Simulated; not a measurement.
# hypothetical LiCo2O2: parallel and opposed starts, part 2 of 2

A self-consistent run ends on one state, which hangs on the start. Several orders of hypothetical LiCo2O2 are therefore started and their energies compared.

Plane-wave spin-polarised DFT; first run at PBE with U = 3.5 eV on Co d; each input names its own settings.

So far, largest site moment (μB): step 4 (start 1: ferro ++) 2.29; step 5 (start 2: antiferro +−) 2.23; step 6 (start 3: antiferro q=(1/2,1/2,1/2) +−−+) 2.23.

In doubt: couplings from runs with rigid moments are approximate, which bears on exchange couplings and what follows from them.

## (7) Order 4, typed as antiferro q=(0,0,1/2) +−+−

To compare like with like, the orbital state of the lowest run so far is carried over.

This order needs a doubled cell of 10 atoms.

This run holds the same structure in another cell (a 11.559 → 5.779 Å, b 10.412 → 5.779 Å, c 3.549 → 11.559 Å, α 90.0 → 144.2°, β 72.1 → 144.2°, γ 25.7 → 51.5°).

Contents of input.yaml:

```yaml
crystal:
  lattice:
    - [-1.77442062, 1.77442062, 5.2061529]
    - [1.77442062, -1.77442062, 5.2061529]
    - [3.54884124, 3.54884124, -10.4123058]
  atoms:
    - { symbol: Li, position: [0.0, 0.0, 0.0] }
    - { symbol: Li, position: [0.0, 0.0, 0.5] }
    - { symbol: Co, position: [0.75, 0.25, 0.25], spin: 3.0 }
    - { symbol: Co, position: [0.75, 0.25, 0.75], spin: -3.0 }
    - { symbol: Co, position: [0.25, 0.75, 0.25], spin: 3.0 }
    - { symbol: Co, position: [0.25, 0.75, 0.75], spin: -3.0 }
    - { symbol: O, position: [0.35568437, 0.35568437, 0.0] }
    - { symbol: O, position: [0.35568437, 0.35568437, 0.5] }
    - { symbol: O, position: [0.64431563, 0.64431563, 0.0] }
    - { symbol: O, position: [0.64431563, 0.64431563, 0.5] }
magnetization:
  spin_polarized: true
kpoints:
  mp_grid: { grid: [12, 12, 6] }
hamiltonian:
  xc: pbe
  hubbard:
    occupation_matrices:
      a1_more:
        matrix:
          - [0.9953, 0.0, 0.0, 0.0, 0.0]
          - [0.0, 0.9913, 0.0, 0.0, 0.0]
          - [0.0, 0.0, 0.9913, 0.0, 0.0]
          - [0.0, 0.0, 0.0, 0.9916, 0.0]
          - [0.0, 0.0, 0.0, 0.0, 0.9916]
      a1_less:
        matrix:
          - [0.9814, 0.0, 0.0, 0.0, 0.0]
          - [0.0, 0.2309, 0.0, 0.0, 0.0]
          - [0.0, 0.0, 0.2309, 0.0, 0.0]
          - [0.0, 0.0, 0.0, 0.1615, 0.0]
          - [0.0, 0.0, 0.0, 0.0, 0.9662]
      a2_more:
        matrix:
          - [0.9953, 0.0, 0.0, 0.0, 0.0]
          - [0.0, 0.9913, 0.0, 0.0, 0.0]
          - [0.0, 0.0, 0.9913, 0.0, 0.0]
          - [0.0, 0.0, 0.0, 0.9916, 0.0]
          - [0.0, 0.0, 0.0, 0.0, 0.9916]
      a2_less:
        matrix:
          - [0.9814, 0.0, 0.0, 0.0, 0.0]
          - [0.0, 0.2309, 0.0, 0.0, 0.0]
          - [0.0, 0.0, 0.2309, 0.0, 0.0]
          - [0.0, 0.0, 0.0, 0.1615, 0.0]
          - [0.0, 0.0, 0.0, 0.0, 0.9662]
    sites:
      - { site: 2, l: d, u_eff: 3.5, starting_ns: [{ spin: up, occupation_matrix: a1_more }, { spin: down, occupation_matrix: a1_less }] }
      - { site: 3, l: d, u_eff: 3.5, starting_ns: [{ spin: up, occupation_matrix: a1_less }, { spin: down, occupation_matrix: a1_more }] }
      - { site: 4, l: d, u_eff: 3.5, starting_ns: [{ spin: up, occupation_matrix: a2_more }, { spin: down, occupation_matrix: a2_less }] }
      - { site: 5, l: d, u_eff: 3.5, starting_ns: [{ spin: up, occupation_matrix: a2_less }, { spin: down, occupation_matrix: a2_more }] }
scf:
  occupations: { method: fermi_dirac, width: 0.1 }
  lower_state_search: "off"
checkpoint:
  write: ground.run
  compress: false
  write_wavefunctions: false
  write_every: 100000
```

On the command line:

```console
$ dft run input.yaml --threads 2 --pin off --max-ram 5120MiB --backend cpu --events-out ev --progress --plain --runs-dir out
```

Elapsed: 92 s, on 2 threads of Arm Neoverse V1, shared host; peak memory 1.9 GiB; 3 min of CPU time.

The run ends antiferromagnetic, with moments up to 2.21 μB, 39.6 meV an atom above the first run in free energy.

## (8) Ranking

Lowest of the starts tried; no proof of the ground state. Ranking, by row:

```
                   typed order        final state  order kept  energy over the lowest (meV an atom)  energy (meV a magnetic atom)  largest moment (μB)  net moment (μB a cell)  atoms
                      ferro ++      ferromagnetic         yes                                     0                             0                2.287                   5.236      5
    antiferro q=(0,0,1/2) +-+-  antiferromagnetic         yes                                 39.65                         99.11                2.211                       0     10
                  antiferro +-  antiferromagnetic         yes                                 54.79                           137                2.226                       0      5
antiferro q=(1/2,1/2,1/2) +--+  antiferromagnetic         yes                                 54.91                         137.3                2.227                       0     10
```

## (9) Against a Heisenberg model

Couplings from a run on the lowest state (rigid moments), for some of the shells:

```
 pair  distance (Å)  mean J (meV)  range within the shell (meV)
Co–Co          2.51          8.85                             0
Co–Co          3.55          4.17                             0
Co–Co          5.02         0.585                             0
Co–Co          5.21        -0.122                             0
Co–Co          5.61       -0.0895                             0
Co–Co          5.78       -0.0767                             0
Co–Co          6.30       -0.0155                         0.047
Co–Co          7.10       -0.0622                             0
```

With E = −Σ J e·e over ordered pairs, summed pair by pair out to 11.56 Å, the orders cost (meV a magnetic atom):

```
                   typed order  self-consistent  from the couplings
                      ferro ++              0.0                 0.0
    antiferro q=(0,0,1/2) +-+-             99.1                66.7
                  antiferro +-            137.0                68.9
antiferro q=(1/2,1/2,1/2) +--+            137.3                68.2
```

## (10) What came out

```json
{
 "lowest state found": "ferromagnetic (typed ferro ++)",
 "largest site moment in that state": "2.29 μB",
 "net moment a cell in that state": "5.24 μB",
 "next state": "antiferromagnetic, 99.1 meV a magnetic atom higher"
}
```

In words: Of the runs that finished, the ferromagnetic state from the start «ferro ++» lies lowest, with moments up to 2.29 μB, 99 meV a magnetic atom below the next, an antiferromagnetic state. The moments on Co change by no more than 4 % between the orders, so they keep their size. A coupling run on the lowest state with moments reads a negative rotation (-3.7 meV a cell at q = (-0.50, -0.50, -0.50) of its cell, a point of a coarse mesh), so another order, collinear or not, may lie lower; for orders in the ranking the self-consistent energies outweigh this reading. The couplings rank the orders otherwise than the self-consistent runs; why was not tested. Over both relaxations the volume changed by +23.2 %. The shortest Co–Co distance went from 2.19 to 2.51 Å.

Caveats: Only free energies at a smearing of 0.1 eV are compared; with states at the Fermi level the differences shift at zero width. Only the starts of this study were tried, which is no proof of the ground state: further patterns and wavevectors are not in the ranking. This state has no gap, for one spin at least. Whether the real crystal is a metal was not checked: correlation or a distortion that this level or cell lacks can open a gap in such compounds, and a U can create order in a metal. The compound is invented; its stability against other structures was not tested.

[Logs and program files are shortened in this print: banners, set-up blocks, solver, clock and traceback lines can be left out without a mark of their own.]

[Logs are printed without paths, hosts, clocks, repeated set-up lines and the standing remarks that a program may print on its own settings, such as how far it seeks lower states.]

[Hosts, paths, dates, database ids (printed as entryN), source tags and the programs' standing remarks are cut or masked in the printed files.]

[Where a cell is said to come from a database of computed structures, the database is the Materials Project.]
